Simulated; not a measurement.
# EuCuAs: which magnetic order is lowest

A self-consistent run ends on one state, which hangs on the start. Several orders of EuCuAs are therefore started and their energies compared.

Program: an electronic-structure code. Level of theory: PBEsol with U = 6 eV on Eu f; plane-wave spin-polarised DFT, collinear, default PAW files, self-consistent single point. Results are calculated unless marked as measured.

The experiments to compare with:

For EuCuAs, hexagonal BeZrSi-type (powder, zero field, 1.5 K), “Interplay between Magnetism and Topology: Large Topological Hall Effect in an Antiferromagnetic Topological Insulator, EuCuAs” (2023, pmc:10273232) gives, by powder neutron diffraction: moment (ordered moment per Eu2+ in the helical phase) 6.95 ± 0.02 μB [refined ordered moment in an incommensurate helical structure, not a collinear state].

### Step 1. The structure

It takes space group P6_3/mmc (No. 194, hexagonal). Conventional cell: a = 4.199 Å, b = 4.199 Å, c = 8.334 Å, α = 90.00°, β = 90.00°, γ = 120.00°. Eu has 6 As at 3.20 Å and 6 Cu at 3.20 Å nearest. Nearest to Cu lie 3 As at 2.42 Å and 6 Eu at 3.20 Å. Nearest to As lie 3 Cu at 2.42 Å and 6 Eu at 3.20 Å. Farther neighbours are not listed.

As a file:

```cif
data_structure
_symmetry_space_group_name_H-M 'P6_3/mmc'
_symmetry_Int_Tables_number 194
_cell_length_a 4.1988
_cell_length_b 4.1988
_cell_length_c 8.3340
_cell_angle_alpha 90.000
_cell_angle_beta 90.000
_cell_angle_gamma 120.000
_cell_volume 127.24
loop_
_atom_site_label
_atom_site_type_symbol
_atom_site_symmetry_multiplicity
_atom_site_Wyckoff_symbol
_atom_site_fract_x
_atom_site_fract_y
_atom_site_fract_z
_atom_site_occupancy
Eu1 Eu 2 a 0.00000 0.00000 0.50000 1
Cu1 Cu 2 d 0.66667 0.33333 0.25000 1
As1 As 2 c 0.33333 0.66667 0.25000 1
```

### Step 2. Start 1: ferro ++

The density is converged from the given moments; the state reached depends on that start.

All moments start parallel, the simplest order.

Input file input.yaml:

```yaml
crystal:
  lattice:
    - [4.1987926088, 0.0, 0.0]
    - [-2.0993963044, 3.6362610644, 0.0]
    - [0.0, 0.0, 8.33399635]
  atoms:
    - { symbol: Eu, position: [0.0, 0.0, 0.5], spin: 7.0 }
    - { symbol: Eu, position: [0.0, 0.0, 0.0], spin: 7.0 }
    - { symbol: Cu, position: [0.66666667, 0.33333333, 0.25] }
    - { symbol: Cu, position: [0.33333333, 0.66666667, 0.75] }
    - { symbol: As, position: [0.33333333, 0.66666667, 0.25] }
    - { symbol: As, position: [0.66666667, 0.33333333, 0.75] }
magnetization:
  spin_polarized: true
kpoints:
  mp_grid: { grid: [10, 10, 4] }
hamiltonian:
  xc: pbesol
  hubbard: { sites: [{ species: Eu, l: f, u_eff: 6.0 }] }
scf:
  occupations: { method: fermi_dirac, width: 0.1 }
checkpoint:
  write: ground.run
  compress: false
  write_wavefunctions: false
  write_every: 100000
```

On the command line:

```console
> dft run input.yaml --threads 8 --pin off --max-ram 15360MiB --backend cpu --events-out ev --progress --plain --runs-dir out
```

Numbers of over 12 decimals in the logs are rounded to 6 here.

The log of the run:

```text
Eu: projections on atomic orbitals take those of the free atom [Kr 4d10] 4f7 5s2 5p6 5d0 6s2, of charge +0.00 (hamiltonian.pseudopotentials.projection_atoms); the dataset's partial waves leave at most 1.0e-3 of an orbital's norm unspanned inside its sphere
Cu: projections on atomic orbitals take those of the free atom [Ne] 3s2 3p6 3d10 4s1, of charge +0.00 (hamiltonian.pseudopotentials.projection_atoms); the dataset's partial waves leave at most 2.0e-6 of an orbital's norm unspanned inside its sphere
As: projections on atomic orbitals take those of the free atom [Ar] 3d10 4s2 4p3, of charge +0.00 (hamiltonian.pseudopotentials.projection_atoms); the dataset's partial waves leave at most 1.7e-6 of an orbital's norm unspanned inside its sphere
Engine: dft, x86_64-unknown-linux-gnu
Pseudopotentials: kind: paw
Pseudopotential: Eu, paw, valence charge 17, recommended cutoff 420 eV (normal), Eu.paw
Pseudopotential: Cu, paw, valence charge 19, recommended cutoff 420 eV (normal), Cu.paw
Pseudopotential: As, paw, valence charge 15, recommended cutoff 420 eV (normal), As.paw
Functional definition: PBEsol
  exchange = pbesol_x
  correlation = pbesol_c
Crystal: 6 atoms, lattice volume = 127.243 Å³
Basis set: ecut = 420 eV, 2457 PW (Γ)
Bands: 70, of which v1, the nominal top of the filled ones, is band 51 counted from 1 (50 counted from 0)
Symmetry: 24 space group operations
Space group: P63/mmc (ITA 194), of the structure as read, at distance tolerance 5.0e-5 Å
Magnetic group: BNS 194.263 (UNI 1493), of the structure as read, at distance tolerance 5.0e-5 Å
k-points: 42 of 400
Non-local potential: Eu, projectors of the file, l = 0: 3, l = 1: 2, l = 2: 2, l = 3: 3
Non-local potential: Cu, projectors of the file, l = 0: 3, l = 1: 2, l = 2: 3, l = 3: 1
Non-local potential: As, projectors of the file, l = 0: 2, l = 1: 2, l = 2: 3, l = 3: 1
PAW form: soft (Blöchl's): semilocal exchange-correlation on the pseudo side does not see the compensation charge
PAW frozen core: Eu, regenerated for the run's functional, and the local potential with it (the file was generated under x = pbe(κ = 0.804, μ = 0.219515), c = pbe(β = 0.066725))
PAW frozen core: Cu, regenerated for the run's functional, and the local potential with it (the file was generated under x = pbe(κ = 0.804, μ = 0.219515), c = pbe(β = 0.066725))
PAW frozen core: As, regenerated for the run's functional, and the local potential with it (the file was generated under x = pbe(κ = 0.804, μ = 0.219515), c = pbe(β = 0.066725))
PAW one-centre angular grid: Eu, 590 points (default); XC on 64 Gauss nodes
PAW one-centre angular grid: Cu, 590 points (default); XC on 64 Gauss nodes
PAW one-centre angular grid: As, 590 points (default); XC on 64 Gauss nodes
Initial density: superposition of atomic densities (chi_scale 0.1, normalization cell, long waves kept (reshape's long-wave potential 0.00 eV rms))
Initial wavefunctions: pseudopotential atomic-orbital guess
Functional: x = pbesol(κ = 0.804, μ = 0.123457), c = pbesol(β = 0.046)
SCF iter   1: F=—  HF=-40135.428107 eV  |F-HF|=—  |Δ(HF+E_count)|=         —  Δρ=8.42e-2 (↑8.42e-2 ↓6.98e-2)  dr2=2.00e1  dr2_m=1.01e0  M=14.070 μB ∫|m|=14.371 μB  β_m=0.30  ethr=3.10e-3  ⟨swp⟩=5.5  Hψ=19602  notcnv=0  defer=79
preconditioner: auto → Kerker (q_TF=auto, 2.630 Å⁻¹)  [metal: Δε(μ)=0.015 eV  Ē_g=11.080 eV  σ=0.100 eV  W_gap=0.04  n_scr=36 (ndim 8)  ℏωp=25.9 eV  f_vac=0.000  D(μ)=2.37/eV (n_scr^D=10)]
spin=Collinear: Kerker preconditioning applied to the charge; magnetization (m = ρ↑ − ρ↓) channel mixes plain (no charge-response kernel on spin).
SCF iter   2: F=—  HF=-40135.333150 eV  |F-HF|=—  |Δ(HF+E_count)|=   9.50e-2  Δρ=3.59e-2 (↑3.59e-2 ↓2.84e-2)  dr2=2.04e0  dr2_m=4.26e-1  M=14.021 μB ∫|m|=14.240 μB  β_m=0.29  ethr=3.10e-3  ⟨swp⟩=3.0  Hψ=13693  notcnv=0
SCF iter   3: F=—  HF=-40135.593775 eV  |F-HF|=—  |Δ(HF+E_count)|=   2.61e-1  Δρ=2.63e-2 (↑2.63e-2 ↓1.76e-2)  dr2=1.37e0  dr2_m=2.55e-1  M=14.063 μB ∫|m|=14.333 μB  β_m=0.44  ethr=2.00e-3  ⟨swp⟩=2.5  Hψ=10293  notcnv=0
SCF iter   4: F=—  HF=-40136.701294 eV  |F-HF|=—  |Δ(HF+E_count)|=    1.11e0  Δρ=1.75e-2 (↑1.75e-2 ↓8.46e-3)  dr2=6.41e-1  dr2_m=8.06e-2  M=14.065 μB ∫|m|=14.384 μB  β_m=0.48  ethr=1.34e-3  ⟨swp⟩=2.8  Hψ=9075  notcnv=0  defer=1
SCF iter   5: F=—  HF=-40136.986309 eV  |F-HF|=—  |Δ(HF+E_count)|=   2.85e-1  Δρ=3.04e-3 (↑3.04e-3 ↓2.77e-3)  dr2=5.58e-2  dr2_m=1.59e-3  M=14.058 μB ∫|m|=14.397 μB  β_m=0.49  ethr=6.28e-4  ⟨swp⟩=3.9  Hψ=13663  notcnv=0
SCF iter   6: F=—  HF=-40136.971320 eV  |F-HF|=—  |Δ(HF+E_count)|=   1.50e-2  Δρ=3.06e-3 (↑3.06e-3 ↓1.84e-3)  dr2=1.93e-2  dr2_m=2.63e-3  M=14.052 μB ∫|m|=14.387 μB  β_m=0.74  ethr=5.47e-5  ⟨swp⟩=2.8  Hψ=8842  notcnv=0  defer=2
SCF iter   7: F=—  HF=-40136.989541 eV  |F-HF|=—  |Δ(HF+E_count)|=   1.82e-2  Δρ=8.04e-4 (↑8.04e-4 ↓7.52e-4)  dr2=3.55e-3  dr2_m=7.17e-5  M=14.054 μB ∫|m|=14.393 μB  β_m=0.75  ethr=1.89e-5  ⟨swp⟩=2.0  Hψ=10261  notcnv=0
SCF iter   8: F=—  HF=-40136.989969 eV  |F-HF|=—  |Δ(HF+E_count)|=   4.28e-4  Δρ=3.61e-4 (↑3.61e-4 ↓2.62e-4)  dr2=5.85e-4  dr2_m=1.20e-5  M=14.054 μB ∫|m|=14.398 μB  β_m=0.85  ethr=3.48e-6  ⟨swp⟩=2.0  Hψ=10670  notcnv=0
SCF iter   9: F=—  HF=-40136.989934 eV  |F-HF|=—  |Δ(HF+E_count)|=   3.56e-5  Δρ=2.04e-4 (↑2.04e-4 ↓1.43e-4)  dr2=1.40e-4  dr2_m=3.15e-6  M=14.055 μB ∫|m|=14.402 μB  β_m=0.82  ethr=5.74e-7  ⟨swp⟩=2.0  Hψ=9509  notcnv=0
Initial density: handed on by an earlier stage of this run
iter 1 solved again at ethr=1.37e-7 eV; its pass at ethr=9.80e-7 eV (dr2=1.40e-4 eV) is discarded
SCF iter   1: F=—  HF=-40136.989961 eV  |F-HF|=—  |Δ(HF+E_count)|=         —  Δρ=1.95e-4 (↑1.95e-4 ↓1.44e-4)  dr2=1.35e-4  dr2_m=2.07e-6  M=14.054 μB ∫|m|=14.401 μB  ethr=1.37e-7  ⟨swp⟩=2.0  Hψ=40803  notcnv=0
iteration 1: the SCF starts in the orbital order of the open f shells that the search before it chose, by its bands or by converging an SCF in each of two, with that order's moments; no other order was found more than 0.2 meV higher (one found slightly lower counts as degenerate)
preconditioner: auto → Kerker (q_TF=auto, 2.630 Å⁻¹)  [metal: Δε(μ)=0.077 eV  Ē_g=11.697 eV  σ=0.100 eV  W_gap=0.18  n_scr=36 (ndim 8)  ℏωp=25.9 eV  f_vac=0.000  D(μ)=0.82/eV (n_scr^D=2)]
spin=Collinear: Kerker preconditioning applied to the charge; magnetization (m = ρ↑ − ρ↓) channel mixes plain (no charge-response kernel on spin).
SCF iter   2: F=—  HF=-40136.990161 eV  |F-HF|=—  |Δ(HF+E_count)|=   2.00e-4  Δρ=5.90e-4 (↑5.90e-4 ↓5.76e-4)  dr2=1.13e-3  dr2_m=8.89e-7  M=14.054 μB ∫|m|=14.402 μB  β_m=0.30  ethr=1.32e-7  ⟨swp⟩=2.2  Hψ=10333  notcnv=0
SCF iter   3: F=—  HF=-40136.989943 eV  |F-HF|=—  |Δ(HF+E_count)|=   2.17e-4  Δρ=1.50e-4 (↑1.50e-4 ↓1.16e-4)  dr2=4.87e-5  dr2_m=5.73e-7  M=14.055 μB ∫|m|=14.403 μB  β_m=0.28  ethr=1.32e-7  ⟨swp⟩=2.0  Hψ=10191  notcnv=0
SCF iter   4: F=—  HF=-40136.989922 eV  |F-HF|=—  |Δ(HF+E_count)|=   2.12e-5  Δρ=4.88e-5 (↑4.32e-5 ↓4.88e-5)  dr2=1.63e-5  dr2_m=1.80e-7  M=14.055 μB ∫|m|=14.403 μB  β_m=0.40  ethr=4.77e-8  ⟨swp⟩=2.0  Hψ=10065  notcnv=0
SCF iter   5: F=—  HF=-40136.989916 eV  |F-HF|=—  |Δ(HF+E_count)|=   5.96e-6  Δρ=2.49e-5 (↑2.49e-5 ↓2.06e-5)  dr2=5.07e-6  dr2_m=7.29e-8  M=14.055 μB ∫|m|=14.403 μB  β_m=0.59  ethr=1.60e-8  ⟨swp⟩=2.4  Hψ=8791  notcnv=0
SCF iter   6: F=—  HF=-40136.989915 eV  |F-HF|=—  |Δ(HF+E_count)|=   7.51e-7  Δρ=2.66e-5 (↑2.66e-5 ↓1.89e-5)  dr2=2.41e-6  dr2_m=3.77e-8  M=14.055 μB ∫|m|=14.404 μB  β_m=0.76  ethr=4.97e-9  ⟨swp⟩=2.0  Hψ=8398  notcnv=0
SCF iter   7: F=—  HF=-40136.989915 eV  |F-HF|=—  |Δ(HF+E_count)|=   3.51e-7  Δρ=1.29e-5 (↑1.29e-5 ↓6.66e-6)  dr2=5.11e-7  dr2_m=3.74e-8  M=14.055 μB ∫|m|=14.404 μB  β_m=0.64  ethr=2.36e-9  ⟨swp⟩=2.7  Hψ=9161  notcnv=0
SCF iter   8: F=—  HF=-40136.989915 eV  |F-HF|=—  |Δ(HF+E_count)|=   1.98e-7  Δρ=5.45e-6 (↑5.45e-6 ↓4.83e-6)  dr2=1.15e-7  dr2_m=5.14e-10  M=14.055 μB ∫|m|=14.404 μB  β_m=0.82  ethr=5.01e-10  ⟨swp⟩=2.0  Hψ=9241  notcnv=0
SCF iter   9: F=-40136.989915 eV  HF=-40136.989915 eV  |F-HF|=2.07e-9  |Δ(HF+E_count)|=   1.54e-8  Δρ=1.16e-6 (↑1.16e-6 ↓9.64e-7)  dr2=6.59e-9  dr2_m=2.79e-10  M=14.055 μB ∫|m|=14.404 μB  ethr=9.80e-11  ⟨swp⟩=3.0  Hψ=13960  notcnv=0
SCF 1 converged in 9 iterations: F = -40136.989915 eV  dr2 = 6.59e-9
  greatest PAW one-centre occupation: 1.000 electrons in one spin orbital (limit 2), on the Eu atom at site 1 (counted from 0), in its partial waves of l = 0
SCF converged after 18 iterations (9 of them in the search for the orbital order of the open f shells)
Magnetization: 14.0547 μB (58.0273 up, 43.9727 down)
Absolute magnetization: 14.4000 μB (∫|ρ↑−ρ↓|, with the PAW one-centre terms)
Spin contamination: 0.0493 ħ² per cell (⟨S²⟩ above its minimum at these occupations)
Per-site moments (μB) at R_I (Å): [(6.901759, 1.318555), (6.901759, 1.318555), (-0.020962, 0.999972), (-0.020962, 0.999972), (-0.044780, 0.999972), (-0.044780, 0.999972)]
Free energy (F): -40136.989915 eV
Harris-Foulkes:  -40136.989915 eV  (|F-HF|=2.07e-9)
Internal energy: -40136.961190 eV  (E = F + TS)
E sigma→0 (E₀):  -40136.975552 eV
Entropy (-TS):   -0.028725 eV (-4.787 meV/atom)
Fermi energy:    12.652042 eV
--- Per-component energies (eV) ---
  E_band       = -1243.539904
  E_kinetic    = 1514.003410
  E_local      = -17122.576698  (includes V_loc(G=0)·N_el)
  E_nonlocal   = 414.750614
  E_hartree    = 7845.465737
  E_xc         = -687.456309
  E_vxc        = -794.452393  (∫ρ·V_xc dr)
  E_hubbard    = 0.307756  (on-site DFT+U / exact-exchange correction)
  E_vhub       = -41.234774  (the Hubbard potential's part of the band-sum identity)
  E_paw        = -19425.941210  (= ΣΔE_a)
  E_vpaw       = -904.961804  (= ΣTr[D̂ρ^β])
  E_aug_tail   = 0.000514  (compensation charges beyond the density's cutoff)
  E_ewald      = -12679.033928
  E_core_change = 3.518924  (= ΣΔE_core)
  E_smearing   = -0.028725  (= −TS)
  E_closure    = 0.000000  (closes the sum)
  Σ components = -40136.989915   (vs F -40136.989915, Δ=0.00e0)
Occupation matrices written to <dir>
```

Run time: 22 s. Hardware: 8 threads of Intel Xeon Platinum 8259CL at 2.50GHz (Skylake/Cascade Lake), shared host; peak memory 1.2 GiB.

Site moment by atom:

```tsv
atom	site moment (μB)
Eu1	6.90
Eu2	6.90
Cu3	-0.02
Cu4	-0.02
As5	-0.04
As6	-0.04
```

The run ends ferromagnetic, with moments up to 6.90 μB.

### Step 3. Start 2: antiferro +−

Now an order with opposed moments, at the same cutoff and smearing.

Changes to input.yaml since step 2:

```diff
@@ -7,3 +7,3 @@
     - { symbol: Eu, position: [0.0, 0.0, 0.5], spin: 7.0 }
-    - { symbol: Eu, position: [0.0, 0.0, 0.0], spin: 7.0 }
+    - { symbol: Eu, position: [0.0, 0.0, 0.0], spin: -7.0 }
     - { symbol: Cu, position: [0.66666667, 0.33333333, 0.25] }
@@ -26 +26,6 @@
   write_every: 100000
+output:
+  write_density: true
+  write_potential: true
+  elf: true
+  volumetric_format: npy
```

The log of the run:

```text
[...]
Crystal: 6 atoms, lattice volume = 127.243 Å³
Basis set: ecut = 420 eV, 2457 PW (Γ)
Bands: 70, of which v1, the nominal top of the filled ones, is band 51 counted from 1 (50 counted from 0)
Symmetry: 12 space group operations
[...]
k-points: 50 of 400
[...]
Starting magnetic order: altermagnet, g-wave, bulk spin-momentum locking; spin-degenerate planes through Γ normal to [0 0 1], [1 -1 0], [1 2 0], [2 1 0] of the run's lattice
[...]
SCF iter   1: F=—  HF=-40135.407136 eV  |F-HF|=—  |Δ(HF+E_count)|=         —  Δρ=7.74e-2 (↑7.74e-2 ↓7.74e-2)  dr2=2.01e1  dr2_m=9.96e-1  M=0.000 μB ∫|m|=14.103 μB  β_m=0.30  ethr=3.10e-3  ⟨swp⟩=5.3  Hψ=22928  notcnv=0  defer=285
[...]
SCF iter   9: F=-40136.983393 eV  HF=-40136.983393 eV  |F-HF|=2.90e-9  |Δ(HF+E_count)|=   1.70e-9  Δρ=1.02e-6 (↑9.58e-7 ↓1.02e-6)  dr2=6.79e-9  dr2_m=2.41e-10  M=-0.000 μB ∫|m|=14.338 μB  ethr=9.80e-11  ⟨swp⟩=4.8  Hψ=20288  notcnv=0
SCF 1 converged in 9 iterations: F = -40136.983393 eV  dr2 = 6.79e-9
[...]
SCF converged after 18 iterations (9 of them in the search for the orbital order of the open f shells)
Magnetization: -0.0000 μB (51.0000 up, 51.0000 down)
Absolute magnetization: 14.3521 μB (∫|ρ↑−ρ↓|, with the PAW one-centre terms)
[...]
Per-site moments (μB) at R_I (Å): [(6.908200, 1.318555), (-6.908200, 1.318555), (2.5191507861798564e-8, 0.999972), (2.5191507954138162e-8, 0.999972), (2.3582704144996362e-8, 0.999972), (2.358270423146989e-8, 0.999972)]
Free energy (F): -40136.983393 eV
[...]
Internal energy: -40136.956096 eV  (E = F + TS)
E sigma→0 (E₀):  -40136.969745 eV
Entropy (-TS):   -0.027298 eV (-4.550 meV/atom)
Fermi energy:    12.719970 eV
[...]
--- Band table (eV; the first three rows and the last of 100) ---
  k-point 0 ↑: bands = [... 47 lower, 12.1357, 12.1357, 13.1919, 13.1919, 13.3111, 13.5829, 14.1506, 14.6301, ... 15 higher]
  k-point 1 ↑: bands = [... 47 lower, 12.2401, 12.2401, 12.9777, 12.9777, 13.6846, 13.9872, 14.1801, 14.8008, ... 15 higher]
  k-point 2 ↑: bands = [... 47 lower, 12.4298, 12.4298, 12.6992, 12.6992, 13.8255, 14.0402, 15.0507, 15.1296, ... 15 higher]
  k-point 49 ↓: bands = [... 47 lower, 10.7886, 10.8184, 11.5015, 11.5170, 13.3007, 13.3631, 16.2046, 16.5003, ... 15 higher]
Occupation matrices written to <dir>
```

Elapsed: 26 s, on 8 threads; peak memory 1.3 GiB; 3 min of CPU time.

Site moment by atom:

```tsv
atom	site moment (μB)
Eu1	6.91
Eu2	-6.91
Cu3	0.00
Cu4	0.00
As5	0.00
As6	0.00
```

The run ends antiferromagnetic, with moments up to 6.91 μB, 1.09 meV an atom above the first run in free energy.

Spin density in the ac plane at fractional y = 0.333, with atoms of Cu and As within 0.2 Å of it.

Values in units of 1e-2 e/Å³, 24 rows by 14 columns, each cell a mean:
```
-1.8 -2.6 -3.3 -3.0 -2.0 -1.4 -0.9 -0.7 -0.6 -0.5 -0.5 -0.6 -0.8 -1.1
-1.3 -1.8 -2.1 -2.0 -1.4 -1.1 -0.7 -0.5 -0.4 -0.3 -0.4 -0.5 -0.7 -0.9
-0.9 -1.1 -1.3 -1.2 -1.0 -0.7 -0.5 -0.3  0.0  0.2  0.1 -0.1 -0.4 -0.6
-0.6 -0.7 -0.8 -0.7 -0.6 -0.4 -0.2  0.2  0.7  0.9  0.8  0.4 -0.1 -0.3
-0.3 -0.3 -0.4 -0.3 -0.3 -0.2  0.1  0.4  0.5  0.2  0.4  0.5  0.2 -0.1
 0.0 -0.1 -0.1 -0.1  0.0  0.0  0.0  0.1  0.0 -0.2 -0.1  0.1  0.0  0.0
 0.2  0.2  0.2  0.2  0.2  0.1 -0.1 -0.3 -0.2  0.3  0.0 -0.4 -0.1  0.1
 0.4  0.5  0.6  0.5  0.4  0.3  0.0 -0.4 -0.8 -0.8 -0.8 -0.6 -0.1  0.2
 0.7  0.9  1.0  1.0  0.8  0.6  0.3  0.1 -0.3 -0.5 -0.4 -0.1  0.3  0.5
 1.2  1.5  1.7  1.6  1.2  0.9  0.6  0.4  0.3  0.2  0.2  0.4  0.6  0.8
 1.6  2.3  2.8  2.6  1.8  1.2  0.8  0.6  0.5  0.5  0.5  0.6  0.8  1.1
 2.0  3.0  3.7  3.4  2.2  1.4  1.0  0.7  0.6  0.6  0.6  0.7  0.9  1.2
 1.8  2.6  3.3  3.0  2.0  1.4  0.9  0.8  0.6  0.6  0.6  0.7  0.9  1.2
 1.3  1.7  2.0  1.9  1.4  1.1  0.8  0.7  0.6  0.6  0.6  0.6  0.8  1.0
 0.9  1.1  1.2  1.1  0.9  0.8  0.6  0.6  0.5  0.5  0.5  0.5  0.6  0.7
 0.5  0.6  0.7  0.6  0.5  0.5  0.4  0.4  0.3  0.2  0.3  0.3  0.4  0.5
 0.2  0.3  0.3  0.3  0.3  0.2  0.2  0.1  0.1  0.2  0.1  0.1  0.2  0.2
 0.0  0.0  0.0  0.0  0.0  0.0  0.0  0.0  0.0  0.1  0.1  0.0  0.0  0.0
-0.2 -0.2 -0.2 -0.2 -0.2 -0.1 -0.1 -0.1 -0.1 -0.3 -0.1 -0.1 -0.1 -0.1
-0.4 -0.4 -0.5 -0.4 -0.4 -0.4 -0.3 -0.3 -0.2 -0.1 -0.2 -0.2 -0.3 -0.3
-0.7 -0.8 -0.9 -0.9 -0.8 -0.7 -0.6 -0.5 -0.4 -0.4 -0.4 -0.5 -0.5 -0.6
-1.1 -1.4 -1.6 -1.5 -1.2 -1.0 -0.7 -0.6 -0.6 -0.5 -0.6 -0.6 -0.7 -0.9
-1.6 -2.2 -2.8 -2.5 -1.8 -1.3 -0.9 -0.7 -0.6 -0.6 -0.6 -0.7 -0.8 -1.1
-2.0 -2.9 -3.7 -3.4 -2.2 -1.4 -1.0 -0.8 -0.6 -0.6 -0.6 -0.7 -0.9 -1.2
```
Columns run along a (4.2 Å), rows up along c (8.3 Å). Atoms in or near the plane, at fractional coordinates: Cu at (0.67, 0.25), As at (0.67, 0.75).

Valence density in the ac plane at fractional y = 0.333, with atoms of Cu and As within 0.2 Å of it. It is the smooth field of the valence electrons, not physical close to the nuclei.

Ten steps, logarithmic in the rise over the least value, from '0' (0 e/Å³) to '9' (52 e/Å³), each cell a mean:
```
00000000000000
00000000000000
00000000010000
00000001222100
00000012565310
00000013787511
00000013676410
00000011343210
00000000111100
00000000000000
00000000000000
00000000000000
00000000000000
00000000000000
00000000000000
00000000222100
00000012576410
00000013898510
00000013787510
00000001344200
00000000010000
00000000000000
00000000000000
00000000000000
```
Columns run along a (4.2 Å), rows up along c (8.3 Å). Atoms in or near the plane, at fractional coordinates: Cu at (0.67, 0.25), As at (0.67, 0.75).

ELF in the ac plane at fractional y = 0.333, with atoms of Cu and As within 0.2 Å of it. It is the smooth field of the valence electrons, not physical close to the nuclei.

Ten even steps from '_' (0.05) to '@' (0.85), each cell a mean:
```
__......______..------::____
____________::==**####++--..
..______..::++##%%%%%%##**--
--::....::==##############**
==::::::--**##**==::--**##**
==::::::==**##**::....==####
==::::::==**##**--::::++##**
==::::::--++####**++**####**
::..____..--**##%%%%%%%%##==
__________..--**##%%####==..
____....____..::==++++--..__
__..::::________........____
__......__________..________
______________..........____
............................
------------::............::
++******++--....--++==::..::
++******++--..::**@@##--..::
++******++--....++##**::..::
==++++++==--....::::::....::
::::::::::::::..........::::
____________..............__
____....________......______
__..::::__________....______
```
Columns run along a (4.2 Å), rows up along c (8.3 Å). Atoms in or near the plane, at fractional coordinates: Cu at (0.67, 0.25), As at (0.67, 0.75).

(Continued in part 2 of 2.)

[Logs and program files are shortened in this print: banners, set-up blocks, solver, clock and traceback lines can be left out without a mark of their own.]

[Logs are printed without paths, hosts, clocks, repeated set-up lines and the standing remarks that a program may print on its own settings, such as how far it seeks lower states.]

[Hosts, paths, dates, database ids (printed as entryN), source tags and the programs' standing remarks are cut or masked in the printed files.]

[Where a cell is said to come from a database of computed structures, the database is the Materials Project.]
